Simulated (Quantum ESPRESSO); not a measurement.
# MnI2: magnetism against volume

How does volume change the magnetic state of MnI2?

Program: Quantum ESPRESSO 7.5. Level of theory: PBE; plane waves with GBRV 1.5 PBE potentials, no spin-orbit coupling. Results are calculated unless marked as measured.

The database entry behind the starting cell has ideal inner coordinates that were not refined, so it need not match the best structure at ambient conditions.

### 1. Starting point

The structure is trigonal, space group P-3m1 (No. 164). Conventional cell: a = 4.160 Å, b = 4.160 Å, c = 6.820 Å, α = 90.00°, β = 90.00°, γ = 120.00°. Mn has 6 I at 2.95 Å nearest. Nearest to I lie 3 Mn at 2.95 Å. Farther neighbours and most contacts between anions are not listed.

The cell comes from the Crystallography Open Database.

### 2. Volume 0.94, ferro +

All lengths scale alike; the factor is that of the volume. Atoms keep their fractional places. Seeded atoms are those given a starting moment.

pw.in reads:

```
&CONTROL
  calculation = 'scf'
  prefix = 'pwscf'
  outdir = './tmp'
  pseudo_dir = './pseudo'
  disk_io = 'nowf'
  tprnfor = .true.
  tstress = .true.
/
&SYSTEM
  ibrav = 0
  celldm(1) = 8
  nat = 3
  ntyp = 2
  ecutwfc = 40
  ecutrho = 280
  nbnd = 24
  occupations = 'smearing'
  smearing = 'fd'
  degauss = 0.00367493
  nspin = 2
  starting_magnetization(1) = 0.3
  starting_magnetization(2) = 0
/
&ELECTRONS
  conv_thr = 6d-09
  electron_maxstep = 150
  mixing_beta = 0.3
/
ATOMIC_SPECIES
Mn     54.9380 mn_pbe_v1.5.uspp.F.UPF
I     126.9045 i_pbe_v1.uspp.F.UPF
CELL_PARAMETERS alat
   0.9625977197001    0.0000000000000    0.0000000000000
  -0.4812988598501    0.8336340788745    0.0000000000000
   0.0000000000000    0.0000000000000    1.5781049154686
ATOMIC_POSITIONS crystal
Mn      0.0000000000    0.0000000000    0.0000000000
I       0.3333333333    0.6666666667    0.2500000000
I       0.6666666667    0.3333333333    0.7500000000
K_POINTS automatic
6 6 6 0 0 0
```

Command:

```
$ OMP_NUM_THREADS=1 mpirun -n 2 pw.x -nk 2 -in pw.in > pw.out
```

Output:

```text
Program PWSCF v.7.5 starts

     Message from routine setup:
     using ibrav=0 with symmetry is DISCOURAGED, use correct ibrav instead

     K-points division:     npool     =       2
     Subspace diagonalization in iterative solution of the eigenvalue problem:

     bravais-lattice index     =            0
     lattice parameter (alat)  =       8.0000  a.u.
     unit-cell volume          =     648.3748 (a.u.)^3
     number of atoms/cell      =            3
     number of atomic types    =            2
     number of electrons       =        29.00
     number of Kohn-Sham states=           24
     kinetic-energy cutoff     =      40.0000  Ry
     charge density cutoff     =     280.0000  Ry
     scf convergence threshold =      6.0E-09
     mixing beta               =       0.3000
     number of iterations used =            8  plain     mixing
     Exchange-correlation= SLA  PW   PBE  PBE
                           (   1   4   3   4   0   0   0)

     celldm(1)=   8.000000  celldm(2)=   0.000000  celldm(3)=   0.000000
     celldm(4)=   0.000000  celldm(5)=   0.000000  celldm(6)=   0.000000

     crystal axes: (cart. coord. in units of alat)
               a(1) = (   0.962598   0.000000   0.000000 )
               a(2) = (  -0.481299   0.833634   0.000000 )
               a(3) = (   0.000000   0.000000   1.578105 )

     reciprocal axes: (cart. coord. in units 2 pi/alat)
               b(1) = (  1.038856  0.599784 -0.000000 )
               b(2) = (  0.000000  1.199567  0.000000 )
               b(3) = (  0.000000 -0.000000  0.633671 )

     PseudoPot. # 1 for Mn read from file:
     mn_pbe_v1.5.uspp.F.UPF
     Pseudo is Ultrasoft + core correction, Zval = 15.0

     PseudoPot. # 2 for I  read from file:
     i_pbe_v1.uspp.F.UPF
     Pseudo is Ultrasoft + core correction, Zval =  7.0

     atomic species   valence    mass     pseudopotential
     Mn               15.00    54.93800     Mn( 1.00)
     I                 7.00   126.90450     I ( 1.00)

     Starting magnetic structure
     atomic species   magnetization
     Mn              0.300
     I               0.000

     12 Sym. Ops., with inversion, found

   Cartesian axes

     site n.     atom                  positions (alat units)
         1        Mn     tau(   1) = (   0.0000000   0.0000000   0.0000000  )
         2        I      tau(   2) = (  -0.0000000   0.5557561   0.3945262  )
         3        I      tau(   3) = (   0.4812989   0.2778780   1.1835787  )

     number of k points=    34  Fermi-Dirac smearing, width (Ry)=  0.0037
                       cart. coord. in units 2pi/alat
        k(    1) = (   0.0000000   0.0000000   0.0000000), wk =   0.0046296
        k(    2) = (   0.0000000   0.0000000   0.1056119), wk =   0.0092593
        k(    3) = (   0.0000000   0.0000000   0.2112238), wk =   0.0092593
        k(    4) = (   0.0000000   0.0000000  -0.3168357), wk =   0.0046296
        k(    5) = (   0.0000000   0.1999278   0.0000000), wk =   0.0277778
        [... 29 further k-points ...]

     Dense  grid:    51337 G-vectors     FFT dimensions: (  45,  45,  72)

     Smooth grid:    22191 G-vectors     FFT dimensions: (  32,  32,  54)

     Check: negative core charge=   -0.000014
     Generating pointlists ...
     new r_m :   0.2811 (alat units)  2.2491 (a.u.) for type    1
     new r_m :   0.2811 (alat units)  2.2491 (a.u.) for type    2

     Initial potential from superposition of free atoms

     starting charge      28.4997, renormalised to      29.0000
     Starting wfcs are   21 randomized atomic wfcs +    3 random wfcs

     Self-consistent Calculation

     iteration #  1     ecut=    40.00 Ry     beta= 0.30
     Davidson diagonalization with overlap
     ethr =  1.00E-02,  avg # of iterations =  5.2

     Threshold (ethr) on eigenvalues was too large:
     Diagonalizing with lowered threshold

     Davidson diagonalization with overlap
     ethr =  5.63E-04,  avg # of iterations =  1.6

     total energy              =    -342.56054073 Ry
     estimated scf accuracy    <       0.18505325 Ry

     total magnetization       =     5.00 Bohr mag/cell
     absolute magnetization    =     5.00 Bohr mag/cell

     iteration #  2     ecut=    40.00 Ry     beta= 0.30
     Davidson diagonalization with overlap
     ethr =  6.38E-04,  avg # of iterations =  2.0

     total energy              =    -342.59536687 Ry
     estimated scf accuracy    <       0.02726643 Ry

     total magnetization       =     5.00 Bohr mag/cell
     absolute magnetization    =     5.00 Bohr mag/cell

     [... further iterations left out ...]

     iteration #  9     ecut=    40.00 Ry     beta= 0.30
     Davidson diagonalization with overlap
     ethr =  2.06E-10,  avg # of iterations =  4.0

     negative rho (up, down):  0.000E+00 4.706E-04

     total energy              =    -342.60570529 Ry
     estimated scf accuracy    <       0.00000001 Ry

     total magnetization       =     5.00 Bohr mag/cell
     absolute magnetization    =     5.00 Bohr mag/cell

     iteration # 10     ecut=    40.00 Ry     beta= 0.30
     Davidson diagonalization with overlap
     ethr =  4.52E-11,  avg # of iterations =  2.1

     negative rho (up, down):  0.000E+00 4.703E-04

     Magnetic moment per site  (integrated on atomic sphere of radius R)
     atom   1 (R=0.281)  charge= 13.5719  magn=  4.4396
     atom   2 (R=0.281)  charge=  4.5772  magn=  0.1087
     atom   3 (R=0.281)  charge=  4.5772  magn=  0.1087

     End of self-consistent calculation

     [... lines left out ...]
     the Fermi energy is     6.1881 ev

!    total energy              =    -342.60570535 Ry
     estimated scf accuracy    <          2.6E-09 Ry
     smearing contrib. (-TS)   =      -0.00000034 Ry
     internal energy E=F+TS    =    -342.60570501 Ry

     The total energy is F=E-TS. E is the sum of the following terms:
     one-electron contribution =    -201.06445087 Ry
     hartree contribution      =     109.49104348 Ry
     xc contribution           =    -123.59552077 Ry
     ewald contribution        =    -127.43677685 Ry

     total magnetization       =     5.00 Bohr mag/cell
     absolute magnetization    =     5.00 Bohr mag/cell

     convergence has been achieved in  10 iterations

     negative rho (up, down):  0.000E+00 4.703E-04

     Forces acting on atoms (cartesian axes, Ry/au):

     atom    1 type  1   force =     0.00000000   -0.00000000    0.00000000
     atom    2 type  2   force =     0.00000000    0.00000000   -0.00378451
     atom    3 type  2   force =     0.00000000    0.00000000    0.00378451

     Total force =     0.005352     Total SCF correction =     0.000029

     Computing stress (Cartesian axis) and pressure

     negative rho (up, down):  0.000E+00 4.703E-04
          total   stress  (Ry/bohr**3)                   (kbar)     P=       16.84
   0.00011795   0.00000000   0.00000000           17.35        0.00        0.00
   0.00000000   0.00011795   0.00000000            0.00       17.35        0.00
   0.00000000   0.00000000   0.00010746            0.00        0.00       15.81

=------------------------------------------------------------------------------=
   JOB DONE.
=------------------------------------------------------------------------------=
```

Wall time 37 s (2 MPI ranks of Arm Neoverse V2, shared host); peak memory 0.37 GiB; 73 s of CPU time.

Spin moment in the atom's sphere by atom:

```
atom  spin moment in the atom's sphere (μB)
 Mn1                                   4.44
  I2                                   0.11
  I3                                   0.11
```

Read from the output:

```yaml
smearing_term_ts: 4.68e-6 eV
pressure: 1.684 GPa
magnetization: 5 μB
absolute_magnetization: 5 μB
final_state: ferromagnetic
```

### 3. Volume 0.94, no spin polarisation

Edit pw.in of step 2 so:

```diff
@@ -16,3 +16,3 @@
   ecutrho = 280
-  nbnd = 24
+  nbnd = 22
   occupations = 'smearing'
@@ -20,5 +20,2 @@
   degauss = 0.00367493
-  nspin = 2
-  starting_magnetization(1) = 0.3
-  starting_magnetization(2) = 0
 /
```

Output:

```text
     [... lines left out ...]
Program PWSCF v.7.5 starts
     [... lines left out ...]
     number of atoms/cell      =            3
     [... lines left out ...]
     number of electrons       =        29.00
     number of Kohn-Sham states=           22
     kinetic-energy cutoff     =      40.0000  Ry
     charge density cutoff     =     280.0000  Ry
     scf convergence threshold =      6.0E-09
     [... lines left out ...]
     12 Sym. Ops., with inversion, found
     [... lines left out ...]
     number of k points=    34  Fermi-Dirac smearing, width (Ry)=  0.0037
     [... lines left out ...]
     iteration # 11     ecut=    40.00 Ry     beta= 0.30
     [... lines left out ...]
     the Fermi energy is     6.1062 ev
!    total energy              =    -342.42690543 Ry
     estimated scf accuracy    <          3.5E-09 Ry
     smearing contrib. (-TS)   =      -0.00713611 Ry
     [... lines left out ...]
     convergence has been achieved in  11 iterations
     [... lines left out ...]
     Total force =     0.085505     Total SCF correction =     0.000078
     [... lines left out ...]
          total   stress  (Ry/bohr**3)                   (kbar)     P=      -66.22
     [... lines left out ...]
```

It took 20 s on 2 MPI ranks; peak memory 0.32 GiB; 40 s of CPU time.

Numbers from this step:

```
smearing term TS : 0.09709 eV
pressure         : -6.622 GPa
final state      : non-magnetic (no spin polarisation)
```

### 4. Volume 1.1, ferro +

Edit pw.in of step 3 so:

```diff
@@ -16,3 +16,3 @@
   ecutrho = 280
-  nbnd = 22
+  nbnd = 24
   occupations = 'smearing'
@@ -20,2 +20,5 @@
   degauss = 0.00367493
+  nspin = 2
+  starting_magnetization(1) = 0.3
+  starting_magnetization(2) = 0
 /
@@ -30,5 +33,5 @@
 CELL_PARAMETERS alat
-   0.9625977197001    0.0000000000000    0.0000000000000
-  -0.4812988598501    0.8336340788745    0.0000000000000
-   0.0000000000000    0.0000000000000    1.5781049154686
+   1.0143778850974    0.0000000000000    0.0000000000000
+  -0.5071889425487    0.8784770175202    0.0000000000000
+   0.0000000000000    0.0000000000000    1.6629945135479
 ATOMIC_POSITIONS crystal
```

Output:

```text
     [... lines left out ...]
Program PWSCF v.7.5 starts
     [... lines left out ...]
     number of atoms/cell      =            3
     [... lines left out ...]
     number of electrons       =        29.00
     number of Kohn-Sham states=           24
     kinetic-energy cutoff     =      40.0000  Ry
     charge density cutoff     =     280.0000  Ry
     scf convergence threshold =      6.0E-09
     [... lines left out ...]
     12 Sym. Ops., with inversion, found
     [... lines left out ...]
     number of k points=    34  Fermi-Dirac smearing, width (Ry)=  0.0037
     [... lines left out ...]
     iteration # 11     ecut=    40.00 Ry     beta= 0.30
     [... lines left out ...]
     Magnetic moment per site  (integrated on atomic sphere of radius R)
     atom   1 (R=0.296)  charge= 13.6059  magn=  4.5720
     atom   2 (R=0.296)  charge=  4.9313  magn=  0.0867
     atom   3 (R=0.296)  charge=  4.9313  magn=  0.0867
     [... lines left out ...]
     the Fermi energy is     4.3800 ev
!    total energy              =    -342.59946937 Ry
     estimated scf accuracy    <          1.0E-09 Ry
     smearing contrib. (-TS)   =      -0.00000001 Ry
     [... lines left out ...]
     total magnetization       =     5.00 Bohr mag/cell
     absolute magnetization    =     5.00 Bohr mag/cell
     convergence has been achieved in  11 iterations
     [... lines left out ...]
     Total force =     0.039778     Total SCF correction =     0.000005
     [... lines left out ...]
          total   stress  (Ry/bohr**3)                   (kbar)     P=      -27.51
     [... lines left out ...]
```

Run time: 53 s. Hardware: 2 MPI ranks; peak memory 0.37 GiB.

This step gave:

```
smearing term TS       : 7.64e-8 eV
pressure               : -2.751 GPa
magnetization          : 5 μB
absolute magnetization : 5.001 μB
final state            : ferromagnetic
largest moment         : 4.572 μB
```

### 5. The series

The runs not shown differ from these in the moved quantity alone.

States, by row:

```
volume        ferro +  no spin polarisation
  0.94  ferromagnetic          non-magnetic
  0.97  ferromagnetic          non-magnetic
     1  ferromagnetic          non-magnetic
  1.03  ferromagnetic          non-magnetic
  1.06  ferromagnetic          non-magnetic
   1.1  ferromagnetic          non-magnetic
```

Largest site moment, ferro + against volume:

```
volume (factor)  largest site moment, ferro + (μB)
         0.9400                               4.44
         0.9700                               4.47
         1.0000                               4.50
         1.0300                               4.52
         1.0600                               4.54
         1.1000                               4.57
```

Energy less that of the parallel start, no spin polarisation against volume:

```
volume (factor)  energy less that of the parallel start, no spin polarisation (meV a seeded atom)
         0.9400                                                                              2433
         0.9700                                                                              2583
         1.0000                                                                              2721
         1.0300                                                                              2847
         1.0600                                                                              2963
         1.1000                                                                              3103
```

Table of energy over the lowest by volume; values in meV an atom:

```
volume (factor)  ferro +  no spin polarisation
         0.9400     7.47                   818
         0.9700    0.268                   861
         1.0000        0                   907
         1.0300     5.40                   955
         1.0600     15.8                  1003
         1.1000     35.7                  1070
```

### 6. Results

```
moment, parallel start       : 4.44 to 4.57 μB
states met from these starts : ferromagnetic
```

**Reading.** The moment of the parallel start goes from 4.44 μB at 0.94 to 4.57 μB at 1.1. The net moment of the cell goes from 5 to 5 μB. The radius of the spheres follows the nearest distance, so part of the change of the site moments is the spheres'. Only a parallel start was run beside the spinless one, so opposed or spiral orders, which may lie lower, are not probed.

[Logs and program files are shortened in this print: banners, set-up blocks, solver, clock and traceback lines can be left out without a mark of their own.]

[Logs are printed without paths, hosts, clocks, repeated set-up lines and the standing remarks that a program may print on its own settings, such as how far it seeks lower states.]

[Hosts, paths, dates, database ids (printed as entryN), source tags and the programs' standing remarks are cut or masked in the printed files.]

[Where a cell is said to come from a database of computed structures, the database is the Materials Project.]
